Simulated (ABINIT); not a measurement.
# TaNbAg2O6 (P4/mmm): bands and cutoff in G0W0 with ABINIT

What does each rung of G0W0 on TaNbAg2O6 (P4/mmm) cost, and what does it buy?

Program: ABINIT 10.8.3. Level of theory: LDA and many-body steps on it, plane waves. Results are calculated unless marked as measured.

**1. The starting structure**

The structure is tetragonal, space group P4/mmm (No. 123). The conventional cell has a = 4.009 Å, b = 4.009 Å, c = 8.022 Å, α = 90.00°, β = 90.00°, γ = 90.00°. Nearest to Ta lie 6 O at 1.99 to 2.00 Å. Nb has 6 O at 2.00 to 2.02 Å nearest. Nearest to Ag lie 12 O at 2.83 to 2.84 Å. Nearest to O lie 2 Nb at 2.00 Å. Nearest to O lie 2 Ta at 2.00 Å. Nearest to O lie 1 Ta at 1.99 Å and 1 Nb at 2.02 Å. Farther neighbours and most contacts between anions are not listed.

Coordinates:

```cif
data_structure
_symmetry_space_group_name_H-M 'P4/mmm'
_symmetry_Int_Tables_number 123
_cell_length_a 4.0086
_cell_length_b 4.0086
_cell_length_c 8.0222
_cell_angle_alpha 90.000
_cell_angle_beta 90.000
_cell_angle_gamma 90.000
_cell_volume 128.91
loop_
_atom_site_label
_atom_site_type_symbol
_atom_site_symmetry_multiplicity
_atom_site_Wyckoff_symbol
_atom_site_fract_x
_atom_site_fract_y
_atom_site_fract_z
_atom_site_occupancy
Ta1 Ta 1 d 0.50000 0.50000 0.50000 1
Nb1 Nb 1 c 0.50000 0.50000 0.00000 1
Ag1 Ag 2 g 0.00000 0.00000 0.75000 1
O1 O 2 f 0.50000 0.00000 0.00000 1
O2 O 2 e 0.50000 0.00000 0.50000 1
O3 O 2 h 0.50000 0.50000 0.74852 1
```

The cell and positions are those that the Materials Project relaxed with its own functionals (PBE, PBE+U or r2SCAN), kept fixed. Spin-orbit coupling is left out unless a step names it.

**2. Empty states on the mesh, 2×2×1 mesh, 283 bands**

This step: ABINIT 10.8.3; DFT, LDA, plane waves, norm-conserving pseudopotentials.

The sums over transitions need many empty states on a uniform mesh; this step solves for them.

run.abi reads:

```
acell 3*1.0 Angstrom
rprim 
  4.008597000000 0.000000000000 0.000000000000
  0.000000000000 4.008597000000 0.000000000000
  0.000000000000 0.000000000000 8.022233000000
ntypat 4
znucl 73 41 47 8
natom 10
typat 1 2 3 3 4 4 4 4 4 4
xred 
  0.500000000000 0.500000000000 0.500000000000
  0.500000000000 0.500000000000 0.000000000000
  0.000000000000 0.000000000000 0.750000000000
  0.000000000000 0.000000000000 0.250000000000
  0.500000000000 0.000000000000 0.000000000000
  0.500000000000 0.000000000000 0.500000000000
  0.500000000000 0.500000000000 0.748523000000
  0.500000000000 0.500000000000 0.251477000000
  0.000000000000 0.500000000000 0.000000000000
  0.000000000000 0.500000000000 0.500000000000
pp_dirpath "pseudos"
pseudos "Ta.upf, Nb.upf, Ag.upf, O.upf"
ecut 39
ngkpt 2 2 1
nshiftk 1
shiftk 0 0 0
kptopt 1
chksymbreak 0
iscf -2
irdden 1
istwfk *1
nband 283
nbdbuf 24
tolwfr 1e-09
nstep 60
prtvol 0
indata_prefix "in"
outdata_prefix "out"
tmpdata_prefix "tmp"
```

Command:

```console
OMP_NUM_THREADS=1 mpirun -n 4 abinit run.abi > log
```

Numbers of over 12 decimals in the logs are rounded to 6 here.

The program printed:

```text
.Version 10.8.3 of ABINIT. v10.8.2 released Aug 2026.

 Symmetries : space group P4/m m m (#123); Bravais tP (primitive tetrag.)
[... echo of the input left out ...]
== DATASET  1 ==================================================================
-   mpi_nproc: 4, omp_nthreads: 1 (-1 if OMP is not activated)
-    --> not optimal distribution: autoparal keyword recommended in input file <--

--- !DatasetInfo
iteration_state: {dtset: 1, }
dimensions: {natom: 10, nkpt: 3, mband: 283, nsppol: 1, nspinor: 1, nspden: 1, mpw: 10142, }
cutoff_energies: {ecut:  39.0, pawecutdg:  -1.0, }
[...]
2.97573    2.98909    2.99298    2.99376    2.99376    3.00498    3.01034    3.01679
   3.01779    3.05199    3.05204    3.06871    3.06913    3.06986    3.08179    3.08380
   3.09269    3.09759    3.10427
 prteigrs : prtvol=0 or 1, do not print more k-points.

== END DATASET(S) ==============================================================
================================================================================

 -outvars: echo values of variables after computation  --------
            nband         283
             nkpt           3
          spgroup         123
 [... the other variables as echoed above ...]

 Calculation completed.
```

The job ended after 5.4 min (4 MPI ranks of Arm Neoverse N1, shared host; peak memory 0.49 GiB; 21 min of CPU time).

Numbers from this step:

```yaml
gap: 1.353 eV
k_of_the_valence_top: 0.5, 0, 0
k_of_the_conduction_bottom: 0, 0, 0
least_direct_gap: 1.543 eV
k_points_computed: 3
lowest_point_of_the_top_converged_band_above_the_valence_top: 72.3918 eV
```

On this mesh the gap is 1.353 eV.

The density comes from a self-consistent run that is not shown.

**3. Screening, 2×2×1 mesh, 76 bands, screening to 62.6 eV**

The RPA dielectric matrix is built and inverted for each q.

This step: RPA screening on LDA, plane waves, norm-conserving pseudopotentials.

Edit run.abi of step 2 so:

```diff
@@ -28,10 +28,11 @@
 chksymbreak 0
-iscf -2
-irdden 1
 istwfk *1
-nband 283
-nbdbuf 24
-tolwfr 1e-09
-nstep 60
-prtvol 0
+occopt 1
+irdwfk 1
+optdriver 3
+nband 76
+ecuteps 2.3
+inclvkb 2
+awtr 1
+symchi 1
 indata_prefix "in"
```

The program printed:

```text
.Version 10.8.3 of ABINIT. v10.8.2 released Aug 2026.

 Symmetries : space group P4/m m m (#123); Bravais tP (primitive tetrag.)
[... echo of the input left out ...]
== DATASET  1 ==================================================================
-   mpi_nproc: 4, omp_nthreads: 1 (-1 if OMP is not activated)

--- !DatasetInfo
iteration_state: {dtset: 1, }
dimensions: {natom: 10, nkpt: 3, mband: 76, nsppol: 1, nspinor: 1, nspden: 1, mpw: 10142, }
cutoff_energies: {ecut:  39.0, pawecutdg:  -1.0, }
electrons: {nelect:   1.00000000E+02, charge:   0.00000000E+00, occopt:   1.00000000E+00, tsmear:   1.00000000E-02, }

 SCREENING: Calculation of the susceptibility and dielectric matrices

 Based on a program developped by R.W. Godby, V. Olevano, G. Onida, and L. Reining.
 Incorporated in ABINIT by V. Olevano, G.-M. Rignanese, and M. Torrent.
.Using double precision arithmetic ; gwpc =  8

[... cell and pseudopotentials left out ...]
--------------------------------------------------------------------------------

 ==== K-mesh for the wavefunctions ====
 Number of points in the irreducible wedge :     3
[... list of points left out ...]
 Together with 16 symmetry operations and time-reversal symmetry
 yields     4 points in the full Brillouin Zone.

 ==== Q-mesh for the screening function ====
 Number of points in the irreducible wedge :     3
[... list of points left out ...]
 Together with 16 symmetry operations and time-reversal symmetry
 yields     4 points in the full Brillouin Zone.

 setmesh: FFT mesh size selected  =    27x   27x   54
          total number of points  =        39366

 vcoul_init : cutoff-mode = AUXILIARY_FUNCTION
 q-points for optical limit:   1
     1)      0.000010    0.000020    0.000030

- screening: taking advantage of time-reversal symmetry
- Maximum band index for partially occupied states nbvw = 50
- Remaining bands to be divided among processors   nbcw = 26
- Number of bands treated by each node ~6

 Number of electrons calculated from density =  100.0000; Expected =  100.0000
 average of density, n =  0.114954
 r_s =    1.2758
 omega_plasma =   32.7052 [eV]

 calculating chi0 at frequencies [eV] :
  1    0.000000E+00    0.000000E+00
  2    0.000000E+00    3.270523E+01

--------------------------------------------------------------------------------
  q-point number  1        q = ( 0.000000, 0.000000, 0.000000) [r.l.u.]
--------------------------------------------------------------------------------
[... chi0 elements left out ...]
 For q-point:  0.000010 0.000020 0.000030
  dielectric constant =  14.5449
  dielectric constant without local fields =  15.1227

  Average fulfillment of the sum rule on Im[epsilon] for q-point    1 :     20.41  [%]
[... wings left out ...]
  q-point number  2        q = ( 0.500000, 0.000000, 0.000000) [r.l.u.]
--------------------------------------------------------------------------------
[... chi0 elements left out ...]
  Average fulfillment of the sum rule on Im[epsilon] for q-point    2 :     22.28  [%]

 [... 1 further q-points ...]
```

Wall time 36 s (4 MPI ranks); peak memory 1.7 GiB; 2.4 min of CPU time.

Numbers from this step:

```
ε∞ with local fields, on this mesh, along the program's q direction : 14.54
the same without local fields                                       : 15.12
plasma frequency                                                    : 32.71 eV
plane waves in the screening matrix                                 : 151
```

Local fields lower ε∞ by 4 %. On a Γ-centred mesh this coarse the value itself is usually too large, while a short band sum pulls it down.

**4. 76 bands, 62.6 eV**

The self-energy is evaluated for the states that the input lists, and the levels follow from it, in one-shot runs by the linearised quasiparticle equation.

This step: G0W0 on LDA, plane waves, norm-conserving pseudopotentials.

Edit run.abi of step 3 so:

```diff
@@ -31,8 +31,17 @@
 irdwfk 1
-optdriver 3
+optdriver 4
 nband 76
+gwcalctyp 0
+ecutsigx 39
+symsigma 1
+nkptgw 2
+kptgw 
+  0.5000000000 0.0000000000 0.0000000000
+  0.0000000000 0.0000000000 0.0000000000
+bdgw 
+  49 52
+  49 52
 ecuteps 2.3
-inclvkb 2
-awtr 1
-symchi 1
+irdscr 1
+ppmodel 1
 indata_prefix "in"
```

The program printed:

```text
.Version 10.8.3 of ABINIT. v10.8.2 released Aug 2026.

 Symmetries : space group P4/m m m (#123); Bravais tP (primitive tetrag.)
[... echo of the input left out ...]
== DATASET  1 ==================================================================
-   mpi_nproc: 4, omp_nthreads: 1 (-1 if OMP is not activated)

--- !DatasetInfo
iteration_state: {dtset: 1, }
dimensions: {natom: 10, nkpt: 3, mband: 76, nsppol: 1, nspinor: 1, nspden: 1, mpw: 10142, }
cutoff_energies: {ecut:  39.0, pawecutdg:  -1.0, }
electrons: {nelect:   1.00000000E+02, charge:   0.00000000E+00, occopt:   1.00000000E+00, tsmear:   1.00000000E-02, }

 SIGMA: Calculation of the GW corrections

 Based on a program developped by R.W. Godby, V. Olevano, G. Onida, and L. Reining.
 Incorporated in ABINIT by V. Olevano, G.-M. Rignanese, and M. Torrent.
.Using double precision arithmetic ; gwpc =  8

[... cell and pseudopotentials left out ...]
--------------------------------------------------------------------------------

 ==== K-mesh for the wavefunctions ====
 Number of points in the irreducible wedge :     3
[... list of points left out ...]
 Together with 16 symmetry operations and time-reversal symmetry
 yields     4 points in the full Brillouin Zone.

 ==== Q-mesh for screening function ====
 Number of points in the irreducible wedge :     3
[... list of points left out ...]
 Together with 16 symmetry operations and time-reversal symmetry
 yields     4 points in the full Brillouin Zone.

 vcoul_init : cutoff-mode = AUXILIARY_FUNCTION
 q-points for optical limit:   1
     1)      0.000010    0.000020    0.000030
 setmesh: FFT mesh size selected  =    45x   45x   90
          total number of points  =       182250

 Number of electrons calculated from density =  100.0000; Expected =  100.0000
 average of density, n =  0.114954
 r_s =    1.2758
 omega_plasma =   32.7052 [eV]

 === KS Band Gaps ===
  >>>> For spin  1
   Minimum direct gap =   1.5427 [eV], located at k-point      :   0.0000  0.0000  0.0000
   Fundamental gap    =   1.3530 [eV], Top of valence bands at :   0.5000  0.0000  0.0000
                                       Bottom of conduction at :   0.0000  0.0000  0.0000
 SIGMA fundamental parameters:
 PLASMON POLE MODEL  1
 number of plane-waves for SigmaX                10119
 number of plane-waves for SigmaC and W            151
 number of plane-waves for wavefunctions         10119
 number of bands                                    76
 number of independent spin polarizations            1
 number of spinorial components                      1
 number of k-points in IBZ                           3
 number of q-points in IBZ                           3
 number of symmetry operations                      16
 number of k-points in BZ                            4
 number of q-points in BZ                            4
 number of frequencies for dSigma/dE                 9
 frequency step for dSigma/dE [eV]                0.25
 number of omega for Sigma on real axis              0
 max omega for Sigma on real axis  [eV]           0.00
 zcut for avoiding poles [eV]                     0.10

 EPSILON^-1 parameters (SCR file):
 dimension of the eps^-1 matrix on file            151
 dimension of the eps^-1 matrix used               151
 number of plane-waves for wavefunctions         10119
 number of bands                                    76
 number of q-points in IBZ                           3
 number of frequencies                               2
 number of real frequencies                          1
 number of imag frequencies                          1

 matrix elements of self-energy operator (all in [eV])

 Perturbative Calculation

--- !SelfEnergy_ee
iteration_state: {dtset: 1, }
kpoint     : [   0.500,    0.000,    0.000, ]
spin       : 1
KS_gap     :    1.566
QP_gap     :    3.356
Delta_QP_KS:    1.790
data: !SigmaeeData |
     Band     E0 <VxcDFT>   SigX SigC(E0)      Z dSigC/dE  Sig(E)    E-E0       E
       49   5.648 -22.907 -28.750   5.551   0.756  -0.322 -23.128  -0.221   5.427
       50   5.832 -21.305 -26.516   5.515   0.745  -0.342 -21.079   0.227   6.059
       51   7.398 -15.771  -9.536  -3.711   0.799  -0.251 -13.754   2.017   9.415
       52   9.630 -18.672 -12.544  -3.542   0.765  -0.308 -16.695   1.977  11.608

--- !SelfEnergy_ee
iteration_state: {dtset: 1, }
kpoint     : [   0.000,    0.000,    0.000, ]
spin       : 1
KS_gap     :    1.543
QP_gap     :    3.673
Delta_QP_KS:    2.130
data: !SigmaeeData |
     Band     E0 <VxcDFT>   SigX SigC(E0)      Z dSigC/dE  Sig(E)    E-E0       E
       49   5.643 -22.907 -28.755   5.568   0.758  -0.319 -23.120  -0.212   5.430
       50   5.643 -22.907 -28.755   5.568   0.758  -0.319 -23.120  -0.212   5.430
       51   7.185 -16.383 -10.292  -3.677   0.795  -0.258 -14.465   1.918   9.103
       52   7.337 -12.228  -6.863  -3.335   0.820  -0.219 -10.562   1.666   9.003

== END DATASET(S) ==============================================================
================================================================================

 -outvars: echo values of variables after computation  --------
           etotal      0.0000000000E+00
            nband          76
             nkpt           3
          spgroup         123
 [... the other variables as echoed above ...]

 Calculation completed.
```

Wall time 12 s (4 MPI ranks); peak memory 1 GiB.

This step gave:

| Item | Value |
| --- | --- |
| G0W0 gap on the points computed | 2.944 eV |
| starting gap on the mesh | 1.353 eV |
| k of the valence top | 0.5, 0, 0 |
| k of the conduction bottom | 0, 0, 0 |
| Z at the valence top | 0.745 |
| Z at the conduction bottom | 0.82 |
| least direct G0W0 gap on the computed points | 3.356 eV |

The gap on the mesh goes from 1.35 eV to 2.94 eV, a correction of +1.59 eV.

**5. Screening, 2×2×1 mesh, 135 bands, screening to 114.3 eV**

This step: RPA screening on LDA, plane waves, norm-conserving pseudopotentials.

Edit run.abi of step 4 so:

```diff
@@ -31,17 +31,8 @@
 irdwfk 1
-optdriver 4
-nband 76
-gwcalctyp 0
-ecutsigx 39
-symsigma 1
-nkptgw 2
-kptgw 
-  0.5000000000 0.0000000000 0.0000000000
-  0.0000000000 0.0000000000 0.0000000000
-bdgw 
-  49 52
-  49 52
-ecuteps 2.3
-irdscr 1
-ppmodel 1
+optdriver 3
+nband 135
+ecuteps 4.2
+inclvkb 2
+awtr 1
+symchi 1
 indata_prefix "in"
```

The program printed:

```text
.Version 10.8.3 of ABINIT. v10.8.2 released Aug 2026.

 Symmetries : space group P4/m m m (#123); Bravais tP (primitive tetrag.)
[... echo of the input left out ...]
== DATASET  1 ==================================================================
-   mpi_nproc: 4, omp_nthreads: 1 (-1 if OMP is not activated)

--- !DatasetInfo
iteration_state: {dtset: 1, }
dimensions: {natom: 10, nkpt: 3, mband: 135, nsppol: 1, nspinor: 1, nspden: 1, mpw: 10142, }
cutoff_energies: {ecut:  39.0, pawecutdg:  -1.0, }
electrons: {nelect:   1.00000000E+02, charge:   0.00000000E+00, occopt:   1.00000000E+00, tsmear:   1.00000000E-02, }

 SCREENING: Calculation of the susceptibility and dielectric matrices

 Based on a program developped by R.W. Godby, V. Olevano, G. Onida, and L. Reining.
 Incorporated in ABINIT by V. Olevano, G.-M. Rignanese, and M. Torrent.
.Using double precision arithmetic ; gwpc =  8

[... cell and pseudopotentials left out ...]
--------------------------------------------------------------------------------

 ==== K-mesh for the wavefunctions ====
 Number of points in the irreducible wedge :     3
[... list of points left out ...]
 Together with 16 symmetry operations and time-reversal symmetry
 yields     4 points in the full Brillouin Zone.

 ==== Q-mesh for the screening function ====
 Number of points in the irreducible wedge :     3
[... list of points left out ...]
 Together with 16 symmetry operations and time-reversal symmetry
 yields     4 points in the full Brillouin Zone.

 setmesh: FFT mesh size selected  =    30x   30x   60
          total number of points  =        54000

 vcoul_init : cutoff-mode = AUXILIARY_FUNCTION
 q-points for optical limit:   1
     1)      0.000010    0.000020    0.000030

- screening: taking advantage of time-reversal symmetry
- Maximum band index for partially occupied states nbvw = 50
- Remaining bands to be divided among processors   nbcw = 85
- Number of bands treated by each node ~21

 Number of electrons calculated from density =  100.0000; Expected =  100.0000
 average of density, n =  0.114954
 r_s =    1.2758
 omega_plasma =   32.7052 [eV]

 calculating chi0 at frequencies [eV] :
  1    0.000000E+00    0.000000E+00
  2    0.000000E+00    3.270523E+01

--------------------------------------------------------------------------------
  q-point number  1        q = ( 0.000000, 0.000000, 0.000000) [r.l.u.]
--------------------------------------------------------------------------------
[... chi0 elements left out ...]
 For q-point:  0.000010 0.000020 0.000030
  dielectric constant =  14.7214
  dielectric constant without local fields =  15.4876

  Average fulfillment of the sum rule on Im[epsilon] for q-point    1 :     42.83  [%]
[... wings left out ...]
  q-point number  2        q = ( 0.500000, 0.000000, 0.000000) [r.l.u.]
--------------------------------------------------------------------------------
[... chi0 elements left out ...]
  Average fulfillment of the sum rule on Im[epsilon] for q-point    2 :     45.27  [%]

 [... 1 further q-points ...]
```

Wall time 98 s (4 MPI ranks); peak memory 1.9 GiB.

This step gave:

- ε∞ with local fields, on this mesh, along the program's q direction: 14.72
- the same without local fields: 15.49
- plasma frequency: 32.71 eV
- plane waves in the screening matrix: 353

(Part 1 of 2 ends here.)

[Paths, hosts, dates, memory and timing lines, banners, echoed tables and standing remarks are left out of the program output.]

[Logs are printed without paths, hosts, clocks, repeated set-up lines and the standing remarks that a program may print on its own settings, such as how far it seeks lower states.]

[Runs of the session that timed out or met a known fault of the program may be left out.]

[Hosts, paths, dates, database ids (printed as entryN), source tags and the programs' standing remarks are cut or masked in the printed files.]

[G0W0 gaps are taken among the corrected bands and points alone; a level outside them can change the order at an edge.]

[Where the unnamed code stands beside ABINIT at settings called matched, ABINIT's density can come from a denser mesh and the files from another edition; pairs whose starting gaps differed by over 0.03 eV were left out, so agreement reads better than it is.]
